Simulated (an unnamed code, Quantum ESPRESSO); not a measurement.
# AlP: band edges in two programs

How far can the band-edge numbers of AlP be trusted? Compute them twice, with different programs.

Main program and level: Quantum ESPRESSO 7.5 and the unnamed code; DFT LDA, scalar-relativistic, plane waves, GBRV ultrasoft pseudopotentials, in the first sound run; inputs show where later runs differ.

The database entry behind the starting cell differs from later determinations by our own check (0.1 to 0.3 % short, probably kX units), so it need not match the best structure at ambient conditions.

**1. Set-up**

The structure is cubic, space group F-43m (No. 216). Conventional cell: a = 5.451 Å, b = 5.451 Å, c = 5.451 Å, α = 90.00°, β = 90.00°, γ = 90.00°. Al has 4 P at 2.36 Å nearest. P has 4 Al at 2.36 Å nearest. Farther neighbours are not listed.

**2. Ground state, Quantum ESPRESSO**

The self-consistent density of the unstrained cell, on which its band runs build.

scf.in

```
&control
   calculation = 'scf'
   prefix = 'x'
   outdir = './tmp'
   pseudo_dir = './pseudo'
   tprnfor = .true.
   tstress = .true.
/
&system
   ibrav = 0
   nat = 2
   ntyp = 2
   ecutwfc = 40.0
   ecutrho = 240.0
   occupations = 'fixed'
   nbnd = 6
/
&electrons
   conv_thr = 1.0d-12
   mixing_beta = 0.7
   electron_maxstep = 100
/
ATOMIC_SPECIES
 Al     26.9815  Al.upf
 P      30.9738  P.upf
CELL_PARAMETERS angstrom
     0.000000000    2.725500000    2.725500000
     2.725500000    0.000000000    2.725500000
     2.725500000    2.725500000    0.000000000
ATOMIC_POSITIONS crystal
 Al     0.000000000   0.000000000   0.000000000
 P      0.250000000   0.250000000   0.250000000
K_POINTS automatic
 8 8 8 0 0 0
```

Launch:

```console
> OMP_NUM_THREADS=1 mpirun -n 4 pw.x -nk 4 -in scf.in > scf.out
```

Log:

```text
Program PWSCF v.7.5

     This program is part of the open-source Quantum ESPRESSO suite
     for quantum simulation of materials; please cite
         "P. Giannozzi et al., J. Phys.:Condens. Matter 21 395502 (2009);
         "P. Giannozzi et al., J. Phys.:Condens. Matter 29 465901 (2017);
         "P. Giannozzi et al., J. Chem. Phys. 152 154105 (2020);
     in publications or presentations arising from this work. More details at

     Message from routine setup:
     using ibrav=0 with symmetry is DISCOURAGED, use correct ibrav instead

     G-vector sticks info
     --------------------
     sticks:   dense  smooth     PW     G-vecs:    dense   smooth      PW
     Sum         871     583    187                17153     9377    1639

     Using Slab Decomposition

     bravais-lattice index     =            0
     lattice parameter (alat)  =       7.2838  a.u.
     unit-cell volume          =     273.2531 (a.u.)^3
     number of atoms/cell      =            2
     number of atomic types    =            2
     number of electrons       =         8.00
     number of Kohn-Sham states=            6
     kinetic-energy cutoff     =      40.0000  Ry
     charge density cutoff     =     240.0000  Ry
     scf convergence threshold =      1.0E-12
     mixing beta               =       0.7000
     number of iterations used =            8  plain     mixing
     Exchange-correlation=  SLA  PZ   NOGX NOGC
                           (   1   1   0   0   0   0   0)

     celldm(1)=   7.283834  celldm(2)=   0.000000  celldm(3)=   0.000000
     celldm(4)=   0.000000  celldm(5)=   0.000000  celldm(6)=   0.000000

     crystal axes: (cart. coord. in units of alat)
               a(1) = (   0.000000   0.707107   0.707107 )
               a(2) = (   0.707107   0.000000   0.707107 )
               a(3) = (   0.707107   0.707107   0.000000 )

     reciprocal axes: (cart. coord. in units 2 pi/alat)
               b(1) = ( -0.707107  0.707107  0.707107 )
               b(2) = (  0.707107 -0.707107  0.707107 )
               b(3) = (  0.707107  0.707107 -0.707107 )

     PseudoPot. # 1 for Al read from file:
     ./pseudo/Al.upf
     Pseudo is Ultrasoft + core correction, Zval =  3.0
     Using radial grid of  893 points,  3 beta functions with:
                l(1) =   0
                l(2) =   1
                l(3) =   2
     Q(r) pseudized with  8 coefficients,  rinner =    0.900   0.900   0.900
                                                       0.900   0.900

     PseudoPot. # 2 for P  read from file:
     ./pseudo/P.upf
     Pseudo is Ultrasoft + core correction, Zval =  5.0
     Using radial grid of  903 points,  6 beta functions with:
                l(1) =   0
                l(2) =   0
                l(3) =   1
                l(4) =   1
                l(5) =   2
                l(6) =   2
     Q(r) pseudized with  8 coefficients,  rinner =    1.300   1.300   1.300
                                                       1.300   1.300

     atomic species   valence    mass     pseudopotential
     Al                3.00    26.98150     Al( 1.00)
     P                 5.00    30.97380     P ( 1.00)

     24 Sym. Ops. (no inversion) found

   Cartesian axes

     site n.     atom                  positions (alat units)
         1        Al     tau(   1) = (   0.0000000   0.0000000   0.0000000  )
         2        P      tau(   2) = (   0.3535534   0.3535534   0.3535534  )

     number of k points=    29
                       cart. coord. in units 2pi/alat
        k(    1) = (   0.0000000   0.0000000   0.0000000), wk =   0.0039062
        k(    2) = (   0.0883883   0.0883883  -0.0883883), wk =   0.0312500
        k(    3) = (   0.1767767   0.1767767  -0.1767767), wk =   0.0312500
        k(    4) = (   0.2651650   0.2651650  -0.2651650), wk =   0.0312500
        k(    5) = (  -0.3535534  -0.3535534   0.3535534), wk =   0.0156250
        k(    6) = (   0.1767767   0.0000000   0.0000000), wk =   0.0234375
        k(    7) = (   0.2651650   0.0883883  -0.0883883), wk =   0.0937500
        k(    8) = (   0.3535534   0.1767767  -0.1767767), wk =   0.0937500
        k(    9) = (  -0.2651650  -0.4419417   0.4419417), wk =   0.0937500
        k(   10) = (  -0.1767767  -0.3535534   0.3535534), wk =   0.0937500
        k(   11) = (  -0.0883883  -0.2651650   0.2651650), wk =   0.0937500
        k(   12) = (   0.0000000  -0.1767767   0.1767767), wk =   0.0468750
        k(   13) = (   0.3535534   0.0000000   0.0000000), wk =   0.0234375
        k(   14) = (   0.4419417   0.0883883  -0.0883883), wk =   0.0937500
        k(   15) = (  -0.1767767  -0.5303301   0.5303301), wk =   0.0937500
        k(   16) = (  -0.0883883  -0.4419417   0.4419417), wk =   0.0937500
[...]
k(   22) = (   0.3535534   0.1767767   0.0000000), wk =   0.0937500
        k(   23) = (  -0.2651650  -0.4419417   0.6187184), wk =   0.1875000
        k(   24) = (  -0.1767767  -0.3535534   0.5303301), wk =   0.0937500
        k(   25) = (  -0.1767767  -0.5303301   0.7071068), wk =   0.0937500
        k(   26) = (  -0.0883883  -0.4419417   0.6187184), wk =   0.1875000
        k(   27) = (   0.0000000  -0.3535534   0.5303301), wk =   0.0937500
        k(   28) = (  -0.7071068   0.1767767  -0.0000000), wk =   0.0468750
        k(   29) = (  -0.7071068   0.3535534   0.0000000), wk =   0.0234375

     Dense  grid:    17153 G-vectors     FFT dimensions: (  36,  36,  36)

     Smooth grid:     9377 G-vectors     FFT dimensions: (  30,  30,  30)

     Initial potential from superposition of free atoms

     starting charge       7.9977, renormalised to       8.0000
     Starting wfcs are    8 randomized atomic wfcs

     per-process dynamical memory:    18.0 Mb

     Self-consistent Calculation

     iteration #  1     ecut=    40.00 Ry     beta= 0.70
     Davidson diagonalization with overlap
     ethr =  1.00E-02,  avg # of iterations =  3.3

     total energy              =     -22.27082522 Ry
     estimated scf accuracy    <       0.09289590 Ry

     iteration #  2     ecut=    40.00 Ry     beta= 0.70
     Davidson diagonalization with overlap
     ethr =  1.16E-03,  avg # of iterations =  2.1

     total energy              =     -22.29061318 Ry
     estimated scf accuracy    <       0.01510565 Ry

     iteration #  3     ecut=    40.00 Ry     beta= 0.70
     Davidson diagonalization with overlap
     ethr =  1.89E-04,  avg # of iterations =  2.5

     total energy              =     -22.29319424 Ry
     estimated scf accuracy    <       0.00042955 Ry

     iteration #  4     ecut=    40.00 Ry     beta= 0.70
     Davidson diagonalization with overlap
     ethr =  5.37E-06,  avg # of iterations =  5.9

     total energy              =     -22.29322624 Ry
     estimated scf accuracy    <       0.00004369 Ry

     iteration #  5     ecut=    40.00 Ry     beta= 0.70
     Davidson diagonalization with overlap
     ethr =  5.46E-07,  avg # of iterations =  4.1

     total energy              =     -22.29324514 Ry
     estimated scf accuracy    <       0.00000109 Ry

     iteration #  6     ecut=    40.00 Ry     beta= 0.70
     Davidson diagonalization with overlap
     ethr =  1.36E-08,  avg # of iterations =  5.0

     total energy              =     -22.29324853 Ry
     estimated scf accuracy    <       0.00000002 Ry

     iteration #  7     ecut=    40.00 Ry     beta= 0.70
     Davidson diagonalization with overlap
     ethr =  2.73E-10,  avg # of iterations =  4.5

     total energy              =     -22.29324856 Ry
     estimated scf accuracy    <          4.6E-10 Ry

     iteration #  8     ecut=    40.00 Ry     beta= 0.70
     Davidson diagonalization with overlap
     ethr =  5.70E-12,  avg # of iterations =  5.3

     total energy              =     -22.29324856 Ry
     estimated scf accuracy    <          1.2E-10 Ry

     iteration #  9     ecut=    40.00 Ry     beta= 0.70
     Davidson diagonalization with overlap
     ethr =  1.50E-12,  avg # of iterations =  2.1

     total energy              =     -22.29324856 Ry
     estimated scf accuracy    <          6.8E-12 Ry

     iteration # 10     ecut=    40.00 Ry     beta= 0.70
     Davidson diagonalization with overlap
     ethr =  1.00E-13,  avg # of iterations =  3.5

     End of self-consistent calculation

          k = 0.0000 0.0000 0.0000 (  1211 PWs)   bands (ev):

    -6.6916   4.8770   4.8770   4.8770   7.9882   9.3297

          k = 0.0884 0.0884-0.0884 (  1185 PWs)   bands (ev):

    -6.5170   3.6193   4.7239   4.7239   8.4254   9.6161

          k = 0.1768 0.1768-0.1768 (  1176 PWs)   bands (ev):

    -6.0246   1.6410   4.4218   4.4218   8.0448   9.9266

          k = 0.2652 0.2652-0.2652 (  1167 PWs)   bands (ev):

    -5.3588  -0.0256   4.1815   4.1815   7.6661   9.7419

          k =-0.3536-0.3536 0.3536 (  1170 PWs)   bands (ev):

    -4.9778  -0.7525   4.0946   4.0946   7.5302   9.5999

          k = 0.1768 0.0000 0.0000 (  1179 PWs)   bands (ev):

    -6.4585   3.7340   4.3904   4.3904   8.6966   9.1121

          k = 0.2652 0.0884-0.0884 (  1170 PWs)   bands (ev):

    -6.0696   2.2092   4.0137   4.0807   8.4723   9.5230

          k = 0.3536 0.1768-0.1768 (  1174 PWs)   bands (ev):

    -5.4452   0.5241   3.6260   3.8009   8.2485   9.6530

          k =-0.2652-0.4419 0.4419 (  1168 PWs)   bands (ev):

    -4.9098  -0.5371   3.2486   3.8192   8.1519   9.4548

          k =-0.1768-0.3536 0.3536 (  1160 PWs)   bands (ev):

    -5.0441  -0.2912   3.0956   4.0530   8.3147   9.5619

          k =-0.0884-0.2652 0.2652 (  1167 PWs)   bands (ev):

    -5.6710   1.0514   3.2463   4.4175   8.6795   9.8887

          k = 0.0000-0.1768 0.1768 (  1169 PWs)   bands (ev):

    -6.2350   2.6445   3.8358   4.7282   8.9831   9.4702

          k = 0.3536 0.0000 0.0000 (  1174 PWs)   bands (ev):

    -5.7953   1.9374   3.5558   3.5558   7.5961   8.8332

          k = 0.4419 0.0884-0.0884 (  1168 PWs)   bands (ev):

    -5.2664   0.8413   2.9335   3.2881   7.4972   8.7379

          k =-0.1768-0.5303 0.5303 (  1168 PWs)   bands (ev):

    -4.7112  -0.1069   2.1479   3.2917   7.5338  10.0703

          k =-0.0884-0.4419 0.4419 (  1164 PWs)   bands (ev):

    -4.6226  -0.2149   1.7089   3.5619   7.8680  10.9039

          k = 0.0000-0.3536 0.3536 (  1171 PWs)   bands (ev):

[...]
k = 0.5303-0.0000 0.0000 (  1162 PWs)   bands (ev):

[...]
k =-0.0884-0.6187 0.6187 (  1166 PWs)   bands (ev):

[...]
k = 0.0000-0.5303 0.5303 (  1154 PWs)   bands (ev):

[...]
k =-0.7071 0.0000 0.0000 (  1162 PWs)   bands (ev):

[...]
k = 0.3536 0.1768 0.0000 (  1169 PWs)   bands (ev):

[...]
k =-0.2652-0.4419 0.6187 (  1162 PWs)   bands (ev):

[...]
k =-0.1768-0.3536 0.5303 (  1164 PWs)   bands (ev):

[...]
k =-0.1768-0.5303 0.7071 (  1171 PWs)   bands (ev):

    -4.7612   0.2002   2.3106   2.8343   7.7543   8.6578

          k =-0.0884-0.4419 0.6187 (  1169 PWs)   bands (ev):

    -4.3924  -0.1579   1.6135   2.6618   8.1498  10.0110

          k = 0.0000-0.3536 0.5303 (  1166 PWs)   bands (ev):

    -4.5202  -0.0208   1.4569   2.9941   8.6156  10.3859

          k =-0.7071 0.1768-0.0000 (  1160 PWs)   bands (ev):

    -4.2749  -0.3509   2.1640   2.3069   7.4110   8.3308

          k =-0.7071 0.3536 0.0000 (  1176 PWs)   bands (ev):

    -4.2480  -0.1234   1.6305   1.9836   9.1053  10.7020

     highest occupied, lowest unoccupied level (ev):     4.8770    6.3113

!    total energy              =     -22.29324856 Ry
     estimated scf accuracy    <          2.5E-13 Ry

     The total energy is the sum of the following terms:
     one-electron contribution =       3.52295886 Ry
     hartree contribution      =       1.83292016 Ry
     xc contribution           =     -10.18041705 Ry
     ewald contribution        =     -17.46871052 Ry

     convergence has been achieved in  10 iterations

     Forces acting on atoms (cartesian axes, Ry/au):

     atom    1 type  1   force =     0.00000000    0.00000000   -0.00000000
     atom    2 type  2   force =    -0.00000000   -0.00000000    0.00000000

     Total force =     0.000000     Total SCF correction =     0.000000

     Computing stress (Cartesian axis) and pressure

          total   stress  (Ry/bohr**3)                   (kbar)     P=       -9.02
  -0.00006130   0.00000000   0.00000000           -9.02        0.00        0.00
   0.00000000  -0.00006130   0.00000000            0.00       -9.02        0.00
   0.00000000   0.00000000  -0.00006130            0.00        0.00       -9.02

     Writing all to output data dir ./tmp/x.save/ :
     XML data file, charge density, pseudopotentials, collected wavefunctions

   JOB DONE.
```

Wall time 2.8 s (4 MPI ranks of Intel Xeon Platinum 8488C (Sapphire Rapids), shared host); peak memory 0.08 GiB.

Numbers from this step:

```
free energy                  : -303.3151 eV
energy per atom              : -151.6575 eV
volume per atom              : 20.25 Å³
pressure                     : -0.9020 GPa
gap on the ground-state mesh : 1.434 eV
```

At this level the gap is 1.43 eV on the k-mesh of the self-consistent run, which can miss the band edges.

(Part 1 of 4 ends here.)

[Launcher and loader lines and one remark on files are left out of these logs.]

[Logs are printed without paths, hosts, clocks, repeated set-up lines and the standing remarks that a program may print on its own settings, such as how far it seeks lower states.]

[Hosts, paths, dates, database ids (printed as entryN), source tags and the programs' standing remarks are cut or masked in the printed files.]
